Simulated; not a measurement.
# Monolayer EuBrO: surface electronic structure, part 4 of 4

Aim: the bands that angle-resolved photoemission would see on monolayer EuBrO, and the vacuum level. Spin–orbit coupling is left out of the bands unless a step names it.

DFT, LDA+U, plane-wave PAW, default files, scalar-relativistic.

So far, gap on the k-mesh (eV): step 3 (relaxing the atoms) 0.998.

### Step 4. Bands by layer (continued)

Simulated valence spectra by photon energy, shown to 13 eV, since a deeper line would dwarf them at some energies; the 100 % can be that line's tail at the edge; this run's widths, added to any smearing of the DOS itself: Gaussian 0.2 eV, Lorentzian 0.1 eV. Table of intensity by binding energy, zero at the valence-band maximum; values in % of the maximum within 13 eV:

| binding energy (eV) | 21.2 eV | 40.8 eV | 1486.7 eV | 5414.7 eV | 8047.8 eV |
| --- | --- | --- | --- | --- | --- |
| -1.0 | 0.871 | 0.653 | 0.181 | 0.277 | 0.206 |
| -0.5 | 2.04 | 1.44 | 0.384 | 0.630 | 0.469 |
| 0.0 | 26.6 | 17.2 | 4.55 | 8.17 | 6.10 |
| 0.5 | 96.6 | 63.8 | 16.5 | 29.4 | 21.9 |
| 1.0 | 69.4 | 48.3 | 11.8 | 20.6 | 15.3 |
| 1.5 | 60.3 | 39.8 | 10.9 | 19.0 | 14.2 |
| 2.0 | 45.1 | 37.3 | 7.20 | 12.1 | 9.05 |
| 2.5 | 68.1 | 77.4 | 8.10 | 12.0 | 8.71 |
| 3.0 | 39.0 | 43.4 | 5.63 | 8.08 | 6.00 |
| 3.5 | 11.6 | 13.4 | 2.68 | 2.90 | 2.09 |
| 4.0 | 2.19 | 8.40 | 7.48 | 2.87 | 1.36 |
| 4.5 | 14.6 | 98.1 | 98.2 | 34.7 | 15.3 |
| 5.0 | 4.24 | 21.4 | 19.7 | 7.06 | 3.16 |
| 5.5 | 0.492 | 1.69 | 1.45 | 0.589 | 0.296 |
| 6.0 | 0.280 | 0.737 | 0.574 | 0.273 | 0.154 |
| 6.5 | 0.198 | 0.443 | 0.321 | 0.179 | 0.112 |
| 7.0 | 0.151 | 0.308 | 0.210 | 0.140 | 0.0950 |
| 7.5 | 0.120 | 0.232 | 0.152 | 0.121 | 0.0887 |
| 8.0 | 0.0990 | 0.186 | 0.119 | 0.114 | 0.0885 |
| 8.5 | 0.0832 | 0.156 | 0.0988 | 0.114 | 0.0932 |
| 9.0 | 0.0710 | 0.136 | 0.0868 | 0.120 | 0.103 |
| 9.5 | 0.0614 | 0.123 | 0.0808 | 0.134 | 0.119 |
| 10.0 | 0.0537 | 0.115 | 0.0804 | 0.159 | 0.145 |
| 10.5 | 0.0474 | 0.113 | 0.0866 | 0.202 | 0.189 |
| 11.0 | 0.0422 | 0.119 | 0.104 | 0.282 | 0.269 |
| 11.5 | - | 0.137 | 0.149 | 0.459 | 0.446 |
| 12.0 | - | 0.197 | 0.293 | 1.01 | 0.999 |
| 12.5 | - | 0.814 | 1.92 | 7.27 | 7.25 |

Maxima picked by a test of local sharpness, so broad peaks and shoulders can be missing; peaks within 0.45 eV of a curve's cut are left out. Valence peaks, by row, the first 40 of 43 rows:

| photon energy (eV) | binding energy (eV) | height (% of the maximum within 13 eV) | main shell | its share (%) |
| --- | --- | --- | --- | --- |
| 21.2 | 4.553 | 15.06 | Eu 4f | 75.41 |
| 21.2 | 2.603 | 70.9 | O 2p | 57.86 |
| 21.2 | 1.903 | 46.53 | Br 4p | 53.05 |
| 21.2 | 1.303 | 69.4 | Br 4p | 62.74 |
| 21.2 | 1.053 | 69.92 | Br 4p | 63.14 |
| 21.2 | 0.4531 | 100 | Br 4p | 68.69 |
| 40.8 | 20.35 | 25.22 | Eu 5p | 88.68 |
| 40.8 | 19.2 | 83.54 | Eu 5p | 92.95 |
| 40.8 | 17.35 | 60.23 | Eu 5p | 95.72 |
| 40.8 | 14.75 | 8.335 | O 2s | 77.14 |
| 40.8 | 12.9 | 9.597 | Br 4s | 54.91 |
| 40.8 | 4.553 | 100 | Eu 4f | 95.35 |
| 40.8 | 2.603 | 82.36 | O 2p | 84.1 |
| 40.8 | 1.203 | 49.39 | O 2p | 72.61 |
| 40.8 | 0.4531 | 65.99 | O 2p | 72.69 |
| 1487 | 20.35 | 13.05 | Eu 5p | 88.54 |
| 1487 | 19.2 | 42.42 | Eu 5p | 94.56 |
| 1487 | 17.35 | 30.03 | Eu 5p | 99.17 |
| 1487 | 14.75 | 5.091 | O 2s | 82.18 |
| 1487 | 12.9 | 25.96 | Br 4s | 93.52 |
| 1487 | 4.503 | 100 | Eu 4f | 99.64 |
| 1487 | 2.553 | 8.227 | Br 4p | 39.07 |
| 1487 | 1.353 | 12.19 | Br 4p | 77.06 |
| 1487 | 0.4531 | 17.09 | Br 4p | 86.22 |
| 5415 | 20.35 | 49.53 | Eu 5p | 95.48 |
| 5415 | 19.2 | 167.7 | Eu 5p | 97.92 |
| 5415 | 17.35 | 122.4 | Eu 5p | 99.57 |
| 5415 | 14.7 | 7.821 | O 2s | 73.74 |
| 5415 | 12.9 | 100 | Br 4s | 97.05 |
| 5415 | 4.503 | 35.36 | Eu 4f | 98.04 |
| 5415 | 2.503 | 12.05 | Br 4p | 53.81 |
| 5415 | 1.353 | 20.92 | Br 4p | 87.37 |
| 5415 | 1.003 | 20.69 | Br 4p | 89.9 |
| 5415 | 0.4531 | 30.39 | Br 4p | 94.32 |
| 8048 | 20.35 | 47.15 | Eu 5p | 96.4 |
| 8048 | 19.2 | 160.4 | Eu 5p | 98.35 |
| 8048 | 17.35 | 117.6 | Eu 5p | 99.61 |
| 8048 | 14.7 | 6.022 | O 2s | 70.11 |
| 8048 | 12.9 | 100 | Br 4s | 97.71 |
| 8048 | 4.503 | 15.61 | Eu 4f | 96.45 |

The planar mean, electrostatic potential oscillates, so the rows of the table below give means over windows of 1.28 Å about each position, cut where the curve ends. Its maxima inside the range that stand out by 2 % of the span (Å: eV): 8.4: -2.81, 9.7: -4.67, 10.8: -4.67, 12.1: -2.81. Its minima: 7.7: -5.83, 9.1: -6.86, 10.2: -6.37, 11.4: -6.86, 12.8: -5.83.

From the valence-band maximum. The planar mean, electrostatic potential by z; means over each step:

| z (Å) | planar mean, electrostatic potential (eV) |
| --- | --- |
| 0.64 | 7.34 |
| 1.92 | 7.34 |
| 3.20 | 7.34 |
| 4.48 | 7.34 |
| 5.76 | 7.08 |
| 7.04 | 0.0483 |
| 8.32 | -4.49 |
| 9.60 | -5.76 |
| 10.88 | -5.77 |
| 12.16 | -4.47 |
| 13.44 | 0.329 |
| 14.72 | 7.11 |
| 16.00 | 7.34 |
| 17.28 | 7.34 |
| 18.56 | 7.34 |
| 19.84 | 7.34 |

The intensity has structure finer than the step of the table below, so its rows give means over 1 eV, whole bins alone (the curve runs from -22.3 to 1.47 eV). Peaks (eV: height): Br K-beta valence -0.9: 100.0; Br K-beta valence, E along x -1.2: 100; Br K-beta valence, E along y -1.2: 100; Br K-beta valence, E along z -0.5: 109; Br L3-N1 -12.9: 99.9.

Shapes are the site's partial DOS without matrix elements, which overweights lines from ligand s bands. Table of intensity by emission energy less the core level's binding energy, zero at the valence-band maximum; means over each step; 7 of 9 lines; values in % of the unpolarised maximum:

| emission energy less the core level's binding energy (eV) | Br K-beta valence | Br K-beta valence, E along x | Br K-beta valence, E along y | Br K-beta valence, E along z | Br L3-N1 | O K | O K, E along x |
| --- | --- | --- | --- | --- | --- | --- | --- |
| -21 | 0.658 | 0.676 | 0.676 | 0.623 | 0.562 | 0.1000 | 0.107 |
| -20 | 0.803 | 0.835 | 0.835 | 0.740 | 0.813 | 0.811 | 0.994 |
| -19 | 0.905 | 0.946 | 0.946 | 0.822 | 1.11 | 1.71 | 1.81 |
| -18 | 0.951 | 0.994 | 0.994 | 0.866 | 1.49 | 1.23 | 1.52 |
| -17 | 0.992 | 1.03 | 1.03 | 0.917 | 2.15 | 1.29 | 1.25 |
| -16 | 1.04 | 1.06 | 1.06 | 0.992 | 3.53 | 0.0806 | 0.0854 |
| -15 | 1.15 | 1.16 | 1.16 | 1.12 | 7.89 | 0.161 | 0.175 |
| -14 | 1.31 | 1.32 | 1.32 | 1.28 | 26.6 | 0.141 | 0.134 |
| -13 | 1.52 | 1.53 | 1.53 | 1.49 | 83.4 | 0.0861 | 0.0802 |
| -12 | 1.79 | 1.81 | 1.81 | 1.75 | 33.3 | 0.0605 | 0.0606 |
| -11 | 2.15 | 2.18 | 2.18 | 2.10 | 8.62 | 0.0706 | 0.0708 |
| -10 | 2.66 | 2.70 | 2.70 | 2.59 | 3.74 | 0.0885 | 0.0886 |
| -9 | 3.40 | 3.45 | 3.45 | 3.28 | 2.09 | 0.116 | 0.116 |
| -8 | 4.49 | 4.58 | 4.58 | 4.30 | 1.35 | 0.161 | 0.162 |
| -7 | 6.22 | 6.37 | 6.37 | 5.91 | 0.960 | 0.245 | 0.245 |
| -6 | 9.21 | 9.49 | 9.49 | 8.67 | 0.766 | 0.459 | 0.457 |
| -5 | 14.9 | 15.5 | 15.5 | 13.9 | 0.782 | 4.30 | 4.13 |
| -4 | 26.8 | 28.1 | 28.1 | 24.2 | 1.09 | 5.75 | 5.73 |
| -3 | 49.3 | 52.9 | 52.9 | 42.1 | 1.77 | 61.7 | 61.4 |
| -2 | 79.3 | 85.2 | 85.2 | 67.4 | 1.50 | 54.5 | 61.5 |
| -1 | 97.8 | 96.9 | 96.9 | 99.7 | 0.984 | 56.1 | 49.9 |
| 0 | 76.4 | 67.6 | 67.6 | 94.0 | 0.545 | 29.8 | 27.4 |

Sums over each group's atoms; left-over states aren't shared out by site. Site centres, by row:

| group | element | shell | occupied states | centre of occupied part (eV) | centre up to the window's top (eV) |
| --- | --- | --- | --- | --- | --- |
| layer 1 | Br | 4s | 1.773 | -12.67 | -12.67 |
| layer 1 | Br | 4p | 5.327 | -1.236 | -1.231 |
| layer 2 | Eu | 6s | 0.4046 | -8.498 | -8.463 |
| layer 2 | Eu | 5p | 5.285 | -18.69 | -18.69 |
| layer 2 | Eu | 6p | 0.674 | -11.85 | -11.84 |
| layer 2 | Eu | 5d | 1.862 | -5.739 | -5.677 |
| layer 2 | Eu | 4f | 6.145 | -4.462 | -3.737 |
| layer 3 | O | 2s | 3.242 | -15.51 | -15.47 |
| layer 3 | O | 2p | 9.63 | -2.247 | -2.211 |
| inner group | Eu | 6s | 0.4046 | -8.498 | -8.463 |
| inner group | Eu | 5p | 5.285 | -18.69 | -18.69 |
| inner group | Eu | 6p | 0.674 | -11.85 | -11.84 |
| inner group | Eu | 5d | 1.862 | -5.739 | -5.677 |
| inner group | Eu | 4f | 6.145 | -4.462 | -3.737 |
| other layers | Br | 4s | 1.773 | -12.67 | -12.67 |
| other layers | Br | 4p | 5.327 | -1.236 | -1.231 |

Window up to 4.1 eV. Shell moments, by row:

| element | shell | occupied states an atom | centre of occupied part (eV) | rms width of occupied part (eV) | centre up to the window's top (eV) | rms width up to the window's top (eV) |
| --- | --- | --- | --- | --- | --- | --- |
| Br | 4s | 1.773 | -12.67 | 1.825 | -12.67 | 1.828 |
| Br | 4p | 5.327 | -1.236 | 1.302 | -1.231 | 1.305 |
| Eu | 6s | 0.4046 | -8.498 | 6.802 | -8.463 | 6.815 |
| Eu | 5p | 5.285 | -18.69 | 1.065 | -18.69 | 1.065 |
| Eu | 6p | 0.674 | -11.85 | 4.925 | -11.84 | 4.93 |
| Eu | 5d | 1.862 | -5.739 | 5.905 | -5.677 | 5.915 |
| Eu | 4f | 6.145 | -4.462 | 0.9928 | -3.737 | 2.099 |
| O | 2s | 1.621 | -15.51 | 2.856 | -15.47 | 2.947 |
| O | 2p | 4.815 | -2.247 | 2.759 | -2.211 | 2.767 |

Broadened DOS, unweighted empty DOS against E, zero at the valence-band maximum; read off at these points:

| E (eV) | broadened DOS, unweighted empty DOS (states/eV/cell) |
| --- | --- |
| -0.93 | 0 |
| -0.73 | 0 |
| -0.53 | 0 |
| -0.33 | 0 |
| -0.13 | 0 |
| -0.03 | 1.9e-5 |
| 0.07 | 1.4e-4 |
| 0.37 | 0.0174 |
| 0.57 | 0.179 |
| 0.77 | 0.924 |
| 0.97 | 2.42 |
| 1.17 | 3.24 |
| 1.37 | 2.25 |
| 1.57 | 0.807 |
| 1.77 | 0.150 |
| 1.97 | 0.0142 |
| 2.17 | 6.8e-4 |
| 2.47 | 0 |
| 2.67 | 0 |
| 2.87 | 0 |
| 3.07 | 0 |
| 3.27 | 0 |
| 3.47 | 0 |

The spectra weight each projected shell by its atomic cross section (Dirac–Hartree–Slater) and angular factor, for unpolarised light with the analyser at 54.7° from the beam. Broadening, on top of any smearing of the DOS itself: a Gaussian of 0.2 eV and a Lorentzian of 0.1 eV plus 0 times the binding energy (full widths), Fermi edge at 77 K. Each atom is damped by exp[−depth/(λ cos θ)], θ = 30° from the normal, λ from the universal curve. Curves are cut 10 eV under the photon energy, above any shell that the free atom's threshold puts out of reach, or at the lower edge of the window: 11.2 eV at 21.2 eV, 22.4 eV at 40.8 eV, 22.4 eV at 1486.7 eV, 22.4 eV at 5414.7 eV and 22.4 eV at 8047.8 eV. Dipole terms alone, which is rough above 3 keV; no background, satellites or final-state effects.

How the area divides among the shells (%):

| shell | 21.2 eV | 40.8 eV | 1486.7 eV | 5414.7 eV | 8047.8 eV |
| --- | --- | --- | --- | --- | --- |
| Br 4s | 0.0 | 0.7 | 6.8 | 13.8 | 15.8 |
| Br 4p | 49.8 | 7.0 | 14.2 | 14.0 | 11.9 |
| Eu 5p | 0.0 | 25.6 | 28.0 | 58.1 | 63.1 |
| Eu 5d | 10.2 | 4.8 | 3.1 | 2.6 | 2.0 |
| Eu 4f | 3.6 | 19.0 | 42.0 | 7.4 | 3.6 |
| O 2s | 0.0 | 3.4 | 4.6 | 3.2 | 2.7 |
| O 2p | 36.3 | 39.4 | 0.9 | 0.2 | 0.1 |

Regions along c: top from 11.3 to 16.9 Å, middle from 9.2 to 11.3 Å. The top region's edge passes close to a layer, so the weights are only a guide.

States with weight above 0.08 nearest the zero at M of the zone, within the window kept, -4.9 to 1.3 eV (levels that the program groups as degenerate share a row):

| E (eV) | weight, total | weight, top | weight, middle | spin |
| --- | --- | --- | --- | --- |
| -2.06 | 2.00 | 0.92 | 0.17 | down |
| -2.04 | 2.00 | 0.96 | 0.07 | up |
| -1.98 | 2.00 | 0.97 | 0.06 | down |
| -1.38 | 2.00 | 0.07 | 1.85 | up |
| -1.23 | 2.00 | 0.04 | 1.92 | down |
| -0.92 | 2.00 | 0.18 | 1.64 | down |
| -0.64 | 2.00 | 0.20 | 1.61 | up |
| -0.49 | 2.00 | 0.81 | 0.37 | down |
| -0.39 | 2.00 | 0.79 | 0.42 | up |
| 1.34 | 2.00 | 0.55 | 0.89 | up |

States with weight above 0.08 nearest the zero at Γ of the zone, within the window kept, -4.9 to 1.3 eV (levels that the program groups as degenerate share a row):

| E (eV) | weight, total | weight, top | weight, middle | spin |
| --- | --- | --- | --- | --- |
| -1.21 | 1.00 | 0.47 | 0.06 | up |
| -1.11 | 2.00 | 0.57 | 0.85 | up |
| -0.57 | 2.00 | 0.97 | 0.06 | down |
| -0.55 | 2.00 | 0.97 | 0.07 | up |
| -0.20 | 1.00 | 0.37 | 0.26 | down |
| -0.11 | 1.00 | 0.37 | 0.26 | up |
| -0.09 | 2.00 | 0.63 | 0.73 | down |
| 0.00 | 2.00 | 0.53 | 0.94 | up |
| 1.00 | 1.00 | 0.29 | 0.42 | up |
| 1.00 | 1.00 | 0.29 | 0.41 | up |

States with weight above 0.08 nearest the zero at X of the zone, within the window kept, -4.9 to 1.3 eV (levels that the program groups as degenerate share a row):

| E (eV) | weight, total | weight, top | weight, middle | spin |
| --- | --- | --- | --- | --- |
| -2.36 | 2.00 | 0.33 | 1.35 | down |
| -2.32 | 2.00 | 0.19 | 1.62 | down |
| -2.29 | 2.00 | 0.26 | 1.47 | up |
| -1.04 | 2.00 | 0.36 | 1.27 | down |
| -0.88 | 2.00 | 0.46 | 1.08 | up |
| -0.65 | 2.00 | 0.84 | 0.32 | down |
| -0.62 | 2.00 | 0.74 | 0.51 | up |
| -0.48 | 2.00 | 0.92 | 0.16 | down |
| -0.39 | 2.00 | 0.89 | 0.22 | up |
| 1.14 | 2.00 | 0.57 | 0.86 | up |

The largest force component on a free atom is 0.104 eV/Å. The relaxation held a dispersion term that this run leaves out, so the two needn't agree; the term doesn't enter the levels.

### Step 5. Density and potential on the grid

The density, the localisation function and the potential are written on the grid, to look at the bonding.

input.yaml

```yaml
crystal:
  lattice:
    - [3.924, 0.0, 0.0]
    - [0.0, 3.924, 0.0]
    - [0.0, 0.0, 20.4502]
  atoms:
    - { symbol: Br, position: [0.5, 0.0, 0.6302850602] }
    - { symbol: Eu, position: [0.0, 0.5, 0.5549945376], spin: 7.0 }
    - { symbol: O, position: [0.5, 0.5, 0.5] }
    - { symbol: O, position: [0.0, 0.0, 0.5] }
    - { symbol: Eu, position: [0.5, 0.0, 0.4450054624], spin: 7.0 }
    - { symbol: Br, position: [0.0, 0.5, 0.3697149398] }
magnetization:
  spin_polarized: true
kpoints:
  mp_grid: { grid: [8, 8, 1] }
scf:
  occupations: { method: fermi_dirac, width: 0.02 }
  n_extra_bands: 8
hamiltonian:
  xc: lda
  pseudopotentials: { kind: paw }
  hubbard: [{ species: Eu, l: f, u_eff: 6 }]
output:
  forces: true
  write_density: true
  write_potential: true
  elf: true
  volumetric_format: npy
```

Launch:

```console
$ dft run input.yaml --threads 4 --pin off --max-ram 12288MiB --backend cpu --events-out ev --progress --plain --runs-dir out
```

Numbers of over 12 decimals in the logs are rounded to 6 here.

Log:

```text
[...]
Crystal: 6 atoms, lattice volume = 314.888 Å³
Basis set: ecut = 420 eV, 6213 PW (Γ)
Bands: 48, of which v1, the nominal top of the filled ones, is band 30 counted from 1 (29 counted from 0)
Symmetry: 16 space group operations
[...]
k-points: 15 of 64
[...]
SCF iter   1: F=—  HF=-23640.368474 eV  |F-HF|=—  |Δ(HF+E_count)|=         —  Δρ=4.02e-2 (↑3.98e-2 ↓4.02e-2)  dr2=3.13e1  dr2_m=8.74e-1  M=12.372 μB ∫|m|=14.115 μB  β_m=0.30  ethr=3.10e-3  ⟨swp⟩=8.1  Hψ=7016  notcnv=0  defer=54
[...]
SCF iter  18: F=—  HF=-23637.520375 eV  |F-HF|=—  |Δ(HF+E_count)|=   1.38e-4  Δρ=2.17e-4 (↑2.17e-4 ↓6.70e-5)  dr2=1.16e-4  dr2_m=5.22e-5  M=12.000 μB ∫|m|=12.288 μB  β_m=0.73  ethr=1.77e-7  ⟨swp⟩=2.6  Hψ=2845  notcnv=0
Bands: 38, of which v1, the nominal top of the filled ones, is band 30 counted from 1 (29 counted from 0)
[...]
SCF iter   1: F=—  HF=-23637.678474 eV  |F-HF|=—  |Δ(HF+E_count)|=         —  Δρ=1.12e-2 (↑1.12e-2 ↓2.45e-4)  dr2=6.90e-2  dr2_m=9.45e-2  M=12.000 μB ∫|m|=12.353 μB  ethr=1.67e-6  ⟨swp⟩=14.3  Hψ=9511  notcnv=0  defer=11
[...]
SCF iter  10: F=-23637.686855 eV  HF=-23637.686855 eV  |F-HF|=6.55e-11  |Δ(HF+E_count)|=   1.21e-9  Δρ=1.84e-7 (↑1.84e-7 ↓7.20e-8)  dr2=1.10e-10  dr2_m=3.22e-11  M=12.000 μB ∫|m|=12.347 μB  ethr=3.06e-12  ⟨swp⟩=7.8  Hψ=8357  notcnv=0
SCF 1 converged in 10 iterations: F = -23637.686855 eV  dr2 = 1.10e-10
[...]
SCF converged after 28 iterations (18 of them in the search for the orbital order of the open f shells)
[...]
Magnetization: 12.0000 μB (36.0000 up, 24.0000 down)
Absolute magnetization: 12.3465 μB (∫|ρ↑−ρ↓|, with the PAW one-centre terms)
[...]
Per-site moments (μB) at R_I (Å): [(-0.018489, 1.308970), (5.852283, 0.932859), (-0.062452, 0.932859), (-0.062452, 0.932859), (5.852283, 0.932859), (-0.018489, 1.308970)]
Free energy (F): -23637.686855 eV
[...]
Internal energy: -23637.686855 eV  (E = F + TS)
E sigma→0 (E₀):  -23637.686855 eV
Fermi energy:    -1.077846 eV
[...]
--- Forces (eV/Å), atoms counted from 1 ---
  atom   1  Br     0.00000000     0.00000000     0.10374981
  atom   2  Eu     0.00000000     0.00000000     0.04631563
  atom   3  O     -0.00000000     0.00000000    -0.00000000
  atom   4  O      0.00000000     0.00000000     0.00000000
  atom   5  Eu     0.00000000     0.00000000    -0.04631563
  atom   6  Br    -0.00000000     0.00000000    -0.10374981
  max |Σ_I F_I| component: 1.67e-16 eV/Å
--- Band table (eV; the first three rows and the last of 30) ---
  k-point 0 ↑: bands = [... 26 lower, -4.4055, -4.3312, -2.7843, -2.6893, -2.6893, -2.1273, -2.1273, -1.6862, ... 4 higher]
  k-point 1 ↑: bands = [... 26 lower, -4.3491, -4.3020, -2.9109, -2.8220, -2.5458, -2.5108, -2.1489, -1.8390, ... 4 higher]
  k-point 2 ↑: bands = [... 26 lower, -4.2428, -4.1529, -3.1588, -3.0824, -3.0768, -2.7748, -2.1679, -1.8729, ... 4 higher]
  k-point 14 ↓: bands = [... 26 lower, 3.7934, 3.7934, 4.0107, 4.0107, 4.2042, 4.2042, 4.2417, 4.2417, ... 4 higher]
Occupation matrices written to <dir>
```

Run time: 50 s. Hardware: 4 threads of Arm Neoverse V1, shared host; peak memory 0.86 GiB.

Spin density in the ca plane at fractional y = 0.000, with atoms of Br and O and Eu within 0.2 Å of it.

Ten even steps from '0' (0 e/Å³) to '9' (13 e/Å³), each cell a mean:
```
00000000000000000000000000000000000000000000
00000000000000000000000000000000000000000000
00000000000000000000000000000000000000000000
00000000000000000000000121000000000000000000
00000000000000000000000495000000000000000000
00000000000000000000000263000000000000000000
00000000000000000000000000000000000000000000
00000000000000000000000000000000000000000000
00000000000000000000000000000000000000000000
00000000000000000000000000000000000000000000
```
Columns run along c (16.0 Å, from fractional 0.02 to 0.80 of the cell), rows up along a (3.9 Å). Atoms in or near the plane, at fractional coordinates: Br at (0.63, 0.50), O at (0.50, 0.00), Eu at (0.45, 0.50).

ELF in the ca plane at fractional y = 0.000, with atoms of Br and O and Eu within 0.2 Å of it. It is the smooth field of the valence electrons, not physical close to the nuclei.

Values, 6 rows by 16 columns, each cell a mean:
```
0.00 0.00 0.01 0.04 0.05 0.48 0.73 0.30 0.31 0.33 0.10 0.01 0.00 0.00 0.00 0.00
0.00 0.00 0.01 0.03 0.36 0.49 0.33 0.24 0.78 0.81 0.48 0.07 0.00 0.00 0.00 0.00
0.00 0.00 0.00 0.05 0.61 0.53 0.21 0.40 0.50 0.57 0.67 0.13 0.00 0.00 0.00 0.00
0.00 0.00 0.00 0.04 0.61 0.63 0.18 0.36 0.62 0.68 0.64 0.12 0.00 0.00 0.00 0.00
0.00 0.00 0.01 0.03 0.21 0.39 0.52 0.22 0.70 0.74 0.37 0.04 0.00 0.00 0.00 0.00
0.00 0.00 0.01 0.05 0.05 0.56 0.66 0.34 0.16 0.16 0.04 0.00 0.00 0.00 0.00 0.00
```
Columns run along c (16.0 Å, from fractional 0.20 to 0.98 of the cell), rows up along a (3.9 Å). Atoms in or near the plane, at fractional coordinates: Br at (0.63, 0.50), O at (0.50, 0.00), Eu at (0.45, 0.50).

ELF of down spins in the ca plane at fractional y = 0.000, with atoms of Br and O and Eu within 0.2 Å of it. It is the smooth field of the valence electrons, not physical close to the nuclei.

Values, 6 rows by 16 columns, each cell a mean:
```
0.00 0.00 0.00 0.00 0.01 0.03 0.04 0.19 0.70 0.63 0.16 0.38 0.22 0.03 0.00 0.00
0.00 0.00 0.00 0.00 0.00 0.02 0.17 0.63 0.39 0.23 0.55 0.82 0.72 0.24 0.02 0.00
0.00 0.00 0.00 0.00 0.00 0.01 0.43 0.51 0.61 0.09 0.74 0.23 0.84 0.39 0.03 0.00
0.00 0.00 0.00 0.00 0.00 0.01 0.38 0.68 0.54 0.08 0.72 0.44 0.83 0.36 0.03 0.00
0.00 0.00 0.00 0.00 0.00 0.02 0.09 0.41 0.47 0.37 0.43 0.79 0.61 0.16 0.01 0.00
0.00 0.00 0.00 0.00 0.01 0.03 0.05 0.23 0.66 0.67 0.11 0.20 0.10 0.01 0.00 0.00
```
Columns run along c (16.0 Å, from fractional 0.08 to 0.86 of the cell), rows up along a (3.9 Å). Atoms in or near the plane, at fractional coordinates: Br at (0.63, 0.50), O at (0.50, 0.00), Eu at (0.45, 0.50).

### Step 6. Summary of results

* ionisation potential: 7.34 eV
* electron affinity (Kohn–Sham): 6.34 eV

**Reading.** The valence top of monolayer EuBrO lies 7.34 eV below the vacuum and the lowest empty level 6.34 eV. The scalar-relativistic gap is 0.35 eV wider than in the crystal as given, the usual direction, since the bands that disperse along the stacking narrow in few sheets; relaxation of the sheet may add to it. At 21.2 eV the valence spectrum has its highest listed peaks within 10.8 eV at 0.5 eV (Br 4p), 1.1 eV (Br 4p), 1.3 eV (Br 4p), 1.9 eV (Br 4p) and 2.6 eV (O 2p). At 1486.7 eV the valence spectrum has its highest listed peaks within 13 eV at 4.5 eV (Eu 4f) and 12.9 eV (Br 4s). The shell named is the one with most of the intensity, cross sections included, not always the one with most states there. In the main run, from 1486.7 eV towards hard X-rays the Br 4s share grows by 9 points, as its cross section falls more slowly with photon energy than those of the shells it gains on. The state is magnetic, reached from one typed start. The in-plane lattice is the parent's, not this functional's own, and band edges are sensitive to such strain. Band theory can't give the multiplets or the screened and unscreened peaks that open f shells show in photoemission, so the f part is a rough guide. Spin–orbit coupling is left out, which matters for the heavy atoms here. The affinity uses the Kohn–Sham gap, which is too small, so the true affinity is lower and the true ionisation potential usually higher.

[Logs are printed without paths, hosts, clocks, repeated set-up lines and the standing remarks that a program may print on its own settings, such as how far it seeks lower states.]

[Hosts, paths, dates, database ids (printed as entryN), source tags and the programs' standing remarks are cut or masked in the printed files.]

[Maps of the electrostatic potential energy from the program leave out the sawtooth potential of an applied field or a dipole correction, so their vacuum need not be flat; work functions include it.]
